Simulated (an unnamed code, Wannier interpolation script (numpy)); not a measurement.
# LaSb: cost and accuracy of the Hall conductivities, part 2 of 2

Aim: repeat the whole chain for LaSb with tighter settings, and see what each step buys.

unnamed code; LDA, plane waves, spinors with spin–orbit coupling; Wannier interpolation.

So far. Step 8 (The state with spin–orbit coupling, the unnamed code): Against the run before, the free energy moves by -2.0 meV an atom.

### 9. Overlaps and projections

Level of this step: LDA plane-wave DFT on spinors with spin-orbit coupling, PAW potentials; Wannier functions (unnamed code).

The Wannier step is made anew for this run.

Trial orbitals: La 6s, La 6p, La 5d, La 4f, Sb 5s and Sb 5p (40 spinor functions). The windows are counted from the Fermi energy of the run before: outer to 23.6 eV above it, frozen to 4.0 eV.

input.yaml reads:

```yaml
crystal:
  lattice:
    - [0.0, 3.245, 3.245]
    - [3.245, 0.0, 3.245]
    - [3.245, 3.245, 0.0]
  atoms:
    - { symbol: La, position: [0.0, 0.0, 0.0] }
    - { symbol: Sb, position: [0.5, 0.5, 0.5] }
kpoints:
  mp_grid: { grid: [7, 7, 7] }
scf:
  occupations: { method: fermi_dirac, width: 0.05 }
  n_extra_bands: 34
  max_iter: 120
hamiltonian:
  xc: lda
magnetization:
  noncollinear: true
  spin_orbit: true
checkpoint:
  read: ck
output:
  wannier:
    kmesh: [5, 5, 5]
    projections:
      - { species: La, l: s, shell: 6 }
      - { species: La, l: p, shell: 6 }
      - { species: La, l: d, shell: 5 }
      - { species: La, l: f, shell: 4 }
      - { species: Sb, l: s, shell: 5 }
      - { species: Sb, l: p, shell: 5 }
    seedname: w
    disentanglement: { window: [0.22, 33.02], frozen_window: [0.22, 13.39] }
```

Launch:

```
$ dft run input.yaml --threads 2 --pin off --max-ram 5120MiB --backend cpu --events-out ev --progress --plain --runs-dir out
```

Numbers of over 12 decimals in the logs are rounded to 6 here.

Log:

```text
[...]
Crystal: 2 atoms, lattice volume = 68.340 Å³
Basis set: ecut = 420 eV, 1363 PW (Γ)
Bands: 60, of which v1, the nominal top of the filled ones, is band 26 counted from 1 (25 counted from 0)
Symmetry: 48 space group operations + 48 with time reversal
[...]
k-points: 20 of 343
Projection manifold: j_resolved (fully-relativistic pseudo-atomic orbitals)
[...]
k-point 0: bands = [... 22 lower, 9.7247, 9.7247, 9.7247, 9.7247, 10.5883, 10.5883, 10.5883, 10.5883, ... 30 higher]
  k-point 1: bands = [... 22 lower, 8.9410, 8.9410, 9.1243, 9.1243, 10.6542, 10.6542, 10.8086, 10.8086, ... 30 higher]
  k-point 2: bands = [... 22 lower, 8.1007, 8.1007, 8.3448, 8.3448, 10.7891, 10.7891, 11.1265, 11.1265, ... 30 higher]
  k-point 19: bands = [... 22 lower, 7.9350, 7.9350, 8.1515, 8.1515, 10.8156, 10.8156, 11.1278, 11.1278, ... 30 higher]
[key lines of the parts left out:]
SCF converged after 3 iterations
Magnetization: |M| = 0.0000 μB,  M = (+0.0000, +0.0000, +0.0000) μB
Free energy (F): -12421.915557 eV
Fermi energy:    9.388479 eV
```

Elapsed: 39 s, on 2 threads of Arm Neoverse V1, shared host; peak memory 1.2 GiB.

The run warns that some states missed the solver's threshold; the test on the path below shows whether that reached the model.

The run wrote the overlaps, projections and energies for the next step.

### 10. Berry-phase sums

The script again builds its own model from the overlaps and sums it.

berry.in reads:

```
seed = w
model = projections
fermi_energy = 9.38850
temperature = 300
threads = 2
electrons = 8
meshes = 20 20 20  45 45 45  65 65 65
reduce_mesh = true
outer_window = 0.22 32.82
frozen_window = 0.22 13.39
subspace_iterations = 15
spread_steps = 150
start = atomic
l_leaves_out = 2  # p shells of the metals
broadening = 0.05
bands_file = bands.tsv
path = 0 0 0  0.5 0 0.5  0.625 0.25 0.625  0.375 0.375 0.75  0 0 0  0.5 0.5 0.5
check_window = 1.5
```

Launch:

```
$ python berry.py berry.in
```

Log:

```text
Wannier interpolation of Berry-phase quantities

 bands 92, functions 40, k-points 125 (5 5 5), neighbours 8
 states in the outer window: 66 to 72; frozen: 26 to 34
 subspace: Omega_I = 47.2411 A^2 after 15 iterations; least singular value of the projections 1.05e-01; spread descent 29 steps; share on the trial orbitals 0.9881
 total spread 80.7951 A^2
   n      centre (A)                     spread (A^2)
   1    0.0000    0.0000    0.0000     3.7812
   2    0.0000    0.0000    0.0000     3.7812
   3    0.0000    0.0000    0.0000     4.1114
   4    0.0000    0.0000    0.0000     4.1114
   5    0.0000    0.0000    0.0000     4.1114
   6    0.0000    0.0000    0.0000     4.1114
[...]
sums are averaged over 96 operations of the point group (48 with time reversal)
 Fermi level of the model for 8 electrons at 300 K: 9.4409 eV (+52 meV from the typed one)

 bands on the path within 1.5 eV of the Fermi level: miss against the run's own, r.m.s. 5.8 meV, largest 24 meV (906 levels)
 model ready after 22 s

 anomalous Hall conductivity at the Fermi level (S/cm)
   mesh            T = 0: yz          zx          xy    |  T: yz          zx          xy       seconds   points summed
   20   20   20          0.0         0.0         0.0  |         0.0         0.0         0.0      17.0      8000
   45   45   45          0.0         0.0         0.0  |         0.0         0.0         0.0       9.4      4375
   65   65   65          0.0         0.0         0.0  |         0.0         0.0         0.0      21.9     10500
 mesh 20 20 20: spin Hall z:xy x:yz y:zx    -104.1    -104.1    -104.1; orbital     172.2     172.2     172.2; Nernst   0.000   0.000   0.000
 mesh 45 45 45: spin Hall z:xy x:yz y:zx    -105.1    -105.1    -105.1; orbital     171.3     171.3     171.3; Nernst   0.000   0.000   0.000
 mesh 65 65 65: spin Hall z:xy x:yz y:zx    -104.6    -104.6    -104.6; orbital     171.7     171.7     171.7; Nernst   0.000   0.000   0.000
 largest part removed by the averaging on the shifted mesh 20 20 20 (noise of model and mesh): ahc 0, shc 6, ohc 5

 at the Fermi level, T = 300 K: states below 8.000, density of states 0.300 /eV a cell
[...]
plasma energies xx yy zz (eV):    1.535    1.535    1.535
[...]
spin Hall conductivity ((hbar/e) S/cm); rows current, columns field
   x         0.0        0.0        0.0
             0.0        0.0     -104.6
             0.0      104.6        0.0
   y         0.0        0.0      104.6
             0.0        0.0        0.0
          -104.6        0.0        0.0
   z         0.0     -104.6        0.0
           104.6        0.0        0.0
             0.0        0.0        0.0
 orbital (atom-centred) Hall conductivity ((hbar/e) S/cm); rows current, columns field
   x         0.0        0.0        0.0
             0.0        0.0      171.7
             0.0     -171.7        0.0
   y         0.0        0.0     -171.7
             0.0        0.0        0.0
           171.7        0.0        0.0
   z         0.0      171.7        0.0
          -171.7        0.0        0.0
             0.0        0.0        0.0
[...]
done after 70 s
```

Run time: 71 s. Hardware: 2 threads; peak memory 0.68 GiB.

Counting electrons on the dense mesh moves the Fermi energy by +52 meV from the typed one; the mesh and smearing of the self-consistent run and the miss of the model all enter. All sums of the script use the moved value.

The model follows the run's bands within 1.5 eV of the Fermi energy to 5.8 meV r.m.s. and 24 meV at worst, inside the 50 and 400 meV that were set as limits.

On the meshes from coarse to fine the spin Hall component z:xy at 300 K reads -104, -105 and -105 (hbar/e) S/cm. The last step changes it by under 1 %, so at the Fermi energy the sum has settled for this model.

### 11. The runs together

```tsv
run	spin Hall conductivity ((hbar/e) S/cm)	miss along the path near the Fermi energy, r.m.s. (eV)	core-minutes
420 eV, SCF 6×6×6, Wannier 4×4×4	-99	0.0167	3.2
420 eV, SCF 7×7×7, Wannier 5×5×5	-105	0.00579	4.7
```

The runs together, line z:xy. The spin Hall conductivity, z:xy by shift of the Fermi energy, zero at the neutral filling; values in (hbar/e) S/cm:

```tsv
shift of the Fermi energy (eV)	420 eV, SCF 6×6×6, Wannier 4×4×4	420 eV, SCF 7×7×7, Wannier 5×5×5
-1.50	-112	-171
-1.40	116	85.5
-1.30	263	273
-1.20	342	356
-1.10	378	381
-1.00	386	373
-0.90	362	337
-0.80	306	274
-0.65	153	123
-0.55	55.3	31.2
-0.45	-26.6	-41.3
-0.35	-120	-129
-0.25	-196	-204
-0.15	-187	-200
-0.05	-122	-130
0.00	-99.1	-105
0.05	-84.7	-90.3
0.15	-73.7	-79.5
0.25	-76.6	-84.1
0.35	-75.9	-82.6
0.45	-70.7	-75.8
0.55	-67.6	-71.4
0.65	-66.8	-69.6
0.80	-69.5	-71.3
0.90	-74.8	-76.1
1.00	-84.2	-85.3
1.10	-104	-105
1.20	-148	-153
1.30	-192	-199
1.40	-229	-235
1.50	-294	-301
```

### 12. Results

- spin Hall conductivity z:xy, 420 eV, SCF 6×6×6, Wannier 4×4×4: -99 (hbar/e) S/cm
- spin Hall conductivity z:xy, 420 eV, SCF 7×7×7, Wannier 5×5×5: -105 (hbar/e) S/cm

Runs whose values don't stand are left out. From the first to the last of the runs compared the spin Hall conductivity goes from -99 to -105 (hbar/e) S/cm, at 1.5 times the cost; the last two runs agree within 6 %. The key l_leaves_out is set in some of the runs alone, so the orbital Hall values in their logs rest on different operators. Only the intrinsic part is computed; wherever there are carriers, scattering adds side-jump and skew parts of either sign.

[Logs and program files are shortened in this print: banners, set-up blocks, solver, clock and traceback lines can be left out without a mark of their own.]

[Logs are printed without paths, hosts, clocks, repeated set-up lines and the standing remarks that a program may print on its own settings, such as how far it seeks lower states.]

[Hosts, paths, dates, database ids (printed as entryN), source tags and the programs' standing remarks are cut or masked in the printed files.]

[Where a cell is said to come from a database of computed structures, the database is the Materials Project.]

[Lattice constants of own cells that a recipe calls measured were typed without a cited source.]
